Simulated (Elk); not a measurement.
# Be2C (Fm-3m): optical spectra by all-electron TDDFT kernels and BSE, part 2 of 2

Aim: the absorption spectrum of Be2C (Fm-3m) from independent particles, RPA, two TDDFT kernels and the Bethe-Salpeter equation.

Elk 11.2.3 (patched build); PBE with a scissors shift, linear response and BSE, all-electron APW+lo. Known limits of the many-body steps: not at the basis limit; coarse k mesh; bindings not settled in the k mesh.

So far. Step 7 (Bootstrap kernel): ε(0) = 7.91, tallest peak 38.8 at 7.73 eV. Step 8 (Adiabatic LDA kernel): ε(0) = 7.25, tallest peak 42.3 at 8.18 eV.

The database entry behind the starting cell differs from later determinations by our own check (0.1 to 0.3 % short, probably kX units), so it need not match the best structure at ambient conditions.

**10. BSE**

Level of this step: Bethe-Salpeter equation on PBE with a scissors shift, all-electron APW+lo (Elk).

Light makes an electron and a hole together. The Bethe-Salpeter equation adds their screened attraction and their exchange, in a window of bands around the gap.

Input file elk.in:

```
tasks
  185
  186
  187

xctype
  20

rgkmax
  8.5

gmaxvr
  18.0

lmaxapw
  10

lmaxo
  8

nxlo
  2

lorbcnd
  .true.

autolinengy
  .true.

tshift
  .false.

ngridk
  4 4 4

vkloff
  0.05 0.15 0.25

nempty
  10

swidth
  0.00551

scissor
  0.02814

gmaxrf
  2.5

wplot
  277 100 0
  0.0 0.5107

optcomp
  1 1
  2 2
  3 3

nvbse
  4

ncbse
  4

sppath
  './'

avec
  -0.0000000000 4.0912570598 4.0912570598
  4.0912570598 0.0000000000 4.0912570598
  4.0912570598 4.0912570598 -0.0000000000

atoms
  2
  'Be.in'
  2
  0.2500000000 0.2500000000 0.2500000000
  0.7500000000 0.7500000000 0.7500000000
  'C.in'
  1
  0.0000000000 0.0000000000 0.0000000000
```

On the command line:

```
$ OMP_NUM_THREADS=4 elk > log
```

Numbers of over 12 decimals in the logs are rounded to 6 here.

Log:

```text
┌─────────────────────────────────┐
│ Elk code version 11.2.3 started │
└─────────────────────────────────┘

Info(readinput): the functional depends on the density's gradient
 muffin-tin radial points multiplied by    2.00000
 (not where nrmtscf is given)

┌────────────────────┐
│ Current task : 185 │
└────────────────────┘
Info(checkmt): changed muffin-tin radius of species 1 (Be) from   1.8000 to   1.7466
Info(checkmt): changed muffin-tin radius of species 2 (C) from   1.8000 to   1.7466

Info(writehmlbse): setting up BSE Hamiltonian matrix
Info(hmlxbse): 1 of 64 k-points
Info(hmlxbse): 2 of 64 k-points
[... further progress lines ...]

Info(writehmlbse): BSE Hamiltonian matrix written to HMLBSE.OUT

┌────────────────────┐
│ Current task : 186 │
└────────────────────┘
Info(writeevbse): diagonalising the BSE Hamiltonian matrix

Info(writeevbse):
 BSE eigenvectors and eigenvalues written to EVBSE.OUT
 BSE eigenvalues written to EIGVAL_BSE.OUT

┌────────────────────┐
│ Current task : 187 │
└────────────────────┘

Info(dielectric_bse):
 dielectric tensor written to EPSILON_BSE_ij.OUT
 for components
  i = 1, j = 1
  i = 2, j = 2
  i = 3, j = 3

┌──────────────────┐
│ Elk code stopped │
└──────────────────┘
```

Run time: 52 s. Hardware: 4 threads of Arm Neoverse V1, shared host; peak memory 0.15 GiB; 3.6 min of CPU time.

ε(0) = 8.29, tallest peak 38.6 at 7.17 eV; lowest state 4.552 eV.

The ε₂, BSE has structure finer than the step of the table below, so its rows give means over 0.5 eV, whole bins alone (the curve runs from 0 to 13.8 eV). Peaks (eV: height): 4.82: 10.1, 7.17: 38.6.

Broadening 0.15 eV; scissors 0.77 eV from TB09; shifted mesh; transition window only; mean of xx, yy and zz. Limits: finite bands, cutoff and mesh; coarse k mesh; exciton not shown settled in the k mesh. The ε₂, BSE by photon energy; means over each step:

```tsv
photon energy (eV)	ε₂, BSE
0.5	0.0247
1.0	0.0515
1.5	0.0829
2.0	0.123
2.5	0.179
3.0	0.267
3.5	0.436
4.0	0.950
4.5	5.02
5.0	7.98
5.5	3.03
6.0	8.66
6.5	26.4
7.0	35.0
7.5	28.5
8.0	11.4
8.5	4.82
9.0	3.63
9.5	2.65
10.0	1.81
10.5	2.04
11.0	2.86
11.5	3.01
12.0	2.64
12.5	1.96
13.0	1.65
13.5	1.39
```

**11. BSE, triplet (no exchange term)**

elk.in: that of step 10 with these lines changed.

```diff
@@ -65,2 +65,5 @@
 
+hxbse
+  .false.
+
 sppath
```

On the command line:

```
$ OMP_NUM_THREADS=4 elk > log
```

Log:

```text
┌─────────────────────────────────┐
│ Elk code version 11.2.3 started │
└─────────────────────────────────┘

Info(readinput): the functional depends on the density's gradient
 muffin-tin radial points multiplied by    2.00000
 (not where nrmtscf is given)

┌────────────────────┐
│ Current task : 185 │
└────────────────────┘
Info(checkmt): changed muffin-tin radius of species 1 (Be) from   1.8000 to   1.7466
Info(checkmt): changed muffin-tin radius of species 2 (C) from   1.8000 to   1.7466

Info(writehmlbse): setting up BSE Hamiltonian matrix
Info(hmldbse): 1 of 64 k-points
Info(hmldbse): 2 of 64 k-points
[... further progress lines ...]

Info(writehmlbse): BSE Hamiltonian matrix written to HMLBSE.OUT

┌────────────────────┐
│ Current task : 186 │
└────────────────────┘
Info(writeevbse): diagonalising the BSE Hamiltonian matrix

Info(writeevbse):
 BSE eigenvectors and eigenvalues written to EVBSE.OUT
 BSE eigenvalues written to EIGVAL_BSE.OUT

┌────────────────────┐
│ Current task : 187 │
└────────────────────┘

Info(dielectric_bse):
 dielectric tensor written to EPSILON_BSE_ij.OUT
 for components
  i = 1, j = 1
  i = 2, j = 2
  i = 3, j = 3

┌──────────────────┐
│ Elk code stopped │
└──────────────────┘
```

Wall time 35 s (4 threads); peak memory 0.14 GiB.

The lowest triplet lies at 4.524 eV; without spin-orbit coupling triplets are dark, so no spectrum is read.

**12. BSE, no direct term**

elk.in: that of step 11 with these lines changed.

```diff
@@ -65,3 +65,3 @@
 
-hxbse
+hdbse
   .false.
```

On the command line:

```
$ OMP_NUM_THREADS=4 elk > log
```

Log:

```text
┌─────────────────────────────────┐
│ Elk code version 11.2.3 started │
└─────────────────────────────────┘

Info(readinput): the functional depends on the density's gradient
 muffin-tin radial points multiplied by    2.00000
 (not where nrmtscf is given)

┌────────────────────┐
│ Current task : 185 │
└────────────────────┘
Info(checkmt): changed muffin-tin radius of species 1 (Be) from   1.8000 to   1.7466
Info(checkmt): changed muffin-tin radius of species 2 (C) from   1.8000 to   1.7466

Info(writehmlbse): setting up BSE Hamiltonian matrix
Info(hmlxbse): 1 of 64 k-points
Info(hmlxbse): 2 of 64 k-points
[... further progress lines ...]

Info(writehmlbse): BSE Hamiltonian matrix written to HMLBSE.OUT

┌────────────────────┐
│ Current task : 186 │
└────────────────────┘
Info(writeevbse): diagonalising the BSE Hamiltonian matrix

Info(writeevbse):
 BSE eigenvectors and eigenvalues written to EVBSE.OUT
 BSE eigenvalues written to EIGVAL_BSE.OUT

┌────────────────────┐
│ Current task : 187 │
└────────────────────┘

Info(dielectric_bse):
 dielectric tensor written to EPSILON_BSE_ij.OUT
 for components
  i = 1, j = 1
  i = 2, j = 2
  i = 3, j = 3

┌──────────────────┐
│ Elk code stopped │
└──────────────────┘
```

It took 18 s on 4 threads; peak memory 0.15 GiB.

ε(0) = 7.00, tallest peak 41.7 at 8.28 eV; lowest state 5.022 eV.

**13. BSE, fewer transitions**

elk.in: that of step 12 with these lines changed.

```diff
@@ -60,9 +60,6 @@
 nvbse
-  4
+  3
 
 ncbse
-  4
-
-hdbse
-  .false.
+  3
```

On the command line:

```
$ OMP_NUM_THREADS=4 elk > log
```

Log:

```text
┌─────────────────────────────────┐
│ Elk code version 11.2.3 started │
└─────────────────────────────────┘

Info(readinput): the functional depends on the density's gradient
 muffin-tin radial points multiplied by    2.00000
 (not where nrmtscf is given)

┌────────────────────┐
│ Current task : 185 │
└────────────────────┘
Info(checkmt): changed muffin-tin radius of species 1 (Be) from   1.8000 to   1.7466
Info(checkmt): changed muffin-tin radius of species 2 (C) from   1.8000 to   1.7466

Info(writehmlbse): setting up BSE Hamiltonian matrix
Info(hmlxbse): 1 of 64 k-points
Info(hmlxbse): 2 of 64 k-points
[... further progress lines ...]

Info(writehmlbse): BSE Hamiltonian matrix written to HMLBSE.OUT

┌────────────────────┐
│ Current task : 186 │
└────────────────────┘
Info(writeevbse): diagonalising the BSE Hamiltonian matrix

Info(writeevbse):
 BSE eigenvectors and eigenvalues written to EVBSE.OUT
 BSE eigenvalues written to EIGVAL_BSE.OUT

┌────────────────────┐
│ Current task : 187 │
└────────────────────┘

Info(dielectric_bse):
 dielectric tensor written to EPSILON_BSE_ij.OUT
 for components
  i = 1, j = 1
  i = 2, j = 2
  i = 3, j = 3

┌──────────────────┐
│ Elk code stopped │
└──────────────────┘
```

Run time: 37 s. Hardware: 4 threads; peak memory 0.11 GiB; 2.7 min of CPU time.

ε(0) = 7.96, tallest peak 39.2 at 7.22 eV; lowest state 4.553 eV.

**14. BSE, beyond Tamm-Dancoff**

elk.in: that of step 13 with these lines changed.

```diff
@@ -60,6 +60,9 @@
 nvbse
-  3
+  4
 
 ncbse
-  3
+  4
+
+bsefull
+  .true.
```

On the command line:

```
$ OMP_NUM_THREADS=4 elk > log
```

Log:

```text
┌─────────────────────────────────┐
│ Elk code version 11.2.3 started │
└─────────────────────────────────┘

Info(readinput): the functional depends on the density's gradient
 muffin-tin radial points multiplied by    2.00000
 (not where nrmtscf is given)

┌────────────────────┐
│ Current task : 185 │
└────────────────────┘
Info(checkmt): changed muffin-tin radius of species 1 (Be) from   1.8000 to   1.7466
Info(checkmt): changed muffin-tin radius of species 2 (C) from   1.8000 to   1.7466

Info(writehmlbse): setting up BSE Hamiltonian matrix
Info(hmlxbse): 1 of 64 k-points
Info(hmlxbse): 3 of 64 k-points
[... further progress lines ...]

Info(writehmlbse): BSE Hamiltonian matrix written to HMLBSE.OUT

┌────────────────────┐
│ Current task : 186 │
└────────────────────┘
Info(writeevbse): diagonalising the BSE Hamiltonian matrix

Info(writeevbse):
 BSE eigenvectors and eigenvalues written to EVBSE.OUT
 BSE eigenvalues written to EIGVAL_BSE.OUT

┌────────────────────┐
│ Current task : 187 │
└────────────────────┘

Info(dielectric_bse):
 dielectric tensor written to EPSILON_BSE_ij.OUT
 for components
  i = 1, j = 1
  i = 2, j = 2
  i = 3, j = 3

┌──────────────────┐
│ Elk code stopped │
└──────────────────┘
```

Wall time 2 min (4 threads); peak memory 0.22 GiB; 5.9 min of CPU time.

ε(0) = 8.30, tallest peak 38.9 at 7.17 eV; lowest state 4.551 eV.

**15. BSE, a keyword of another program**

elk.in: that of step 14 with these lines changed.

```diff
@@ -65,4 +65,4 @@
 
-bsefull
-  .true.
+nbandso
+  4
```

On the command line:

```
$ OMP_NUM_THREADS=4 elk > log
```

Log:

```text
┌─────────────────────────────────┐
│ Elk code version 11.2.3 started │
└─────────────────────────────────┘

Error(readinput): invalid block name : nbandso
```

The job ended after 0.01 s (4 threads; peak memory 0.05 GiB).

The run stopped with an error after 0.01 s.

The program's words: Error(readinput): invalid block name : nbandso

The fault put into this input: a keyword that this program doesn't know.

**16. The spectra together**

All on the shifted 4×4×4 mesh, broadened by 0.15 eV. Times are wall times on 4 threads of Arm Neoverse V1, shared host, good to a factor of about two. BSE times leave out the screening step.

```tsv
level	ε(0)	tallest peak (eV)	height	lowest state (eV)	binding (eV)	time
independent particles	7.51	8.13	42.9	-	-	1.5 s
RPA with local fields	7.13	8.18	41.7	-	-	2.5 s
bootstrap kernel	7.91	7.73	38.8	-	-	2.5 s
adiabatic LDA kernel	7.25	8.18	42.3	-	-	3 s
BSE	8.29	7.17	38.6	4.552	0.457	52 s
BSE, triplet (no exchange term)	-	-	-	4.524	0.484	35 s
BSE, no direct term	7.00	8.28	41.7	5.022	-0.013	18 s
BSE, fewer transitions	7.96	7.22	39.2	4.553	0.456	37 s
BSE, beyond Tamm-Dancoff	8.30	7.17	38.9	4.551	0.458	2 min
```

**17. Results**

```yaml
pbe_gap: 1.17 eV
tb09_gap: 1.81 eV (loop not fully converged; the shift rests on it)
lowest_exciton_bse: 4.55 eV (not settled in the k mesh)
kernel_nearest_to_bse: bootstrap kernel
```

Judged by the weight under ε₂ up to 1 eV above the direct gap, bootstrap kernel comes nearest to BSE (79 % of it); the others hold 60 % (independent particles), 56 % (adiabatic LDA kernel) and 54 % (RPA with local fields). BSE puts the lowest exciton at 4.55 eV, 0.46 eV under the least direct gap on this mesh; one mesh cell's Coulomb term is 0.53 eV, so the binding is not shown settled. Local fields lower ε(0) from 7.51 to 7.13. BSE gives 8.29 from its narrow window of bands, against 7.00 without the direct term. No kernel puts its tallest peak under the direct gap; smaller peaks under it are not judged by this test. The variant «triplet (no exchange term)» moves the lowest state by −0.027 eV. The variant «no direct term» moves the lowest state by +0.470 eV. The variant «fewer transitions» moves the lowest state by +0.001 eV. The variant «beyond Tamm-Dancoff» moves the lowest state by under 1 meV. The mesh is coarse, so peak shapes are jagged and only trends between levels carry over. The shifted mesh breaks the symmetry, so axes that should agree can differ.

[Paths, hosts, dates, memory and timing lines, banners, echoed tables and standing remarks are left out of the program output.]

[Logs are printed without paths, hosts, clocks, repeated set-up lines and the standing remarks that a program may print on its own settings, such as how far it seeks lower states.]

[Runs of the session that timed out or met a known fault of the program may be left out.]

[Hosts, paths, dates, database ids (printed as entryN), source tags and the programs' standing remarks are cut or masked in the printed files.]
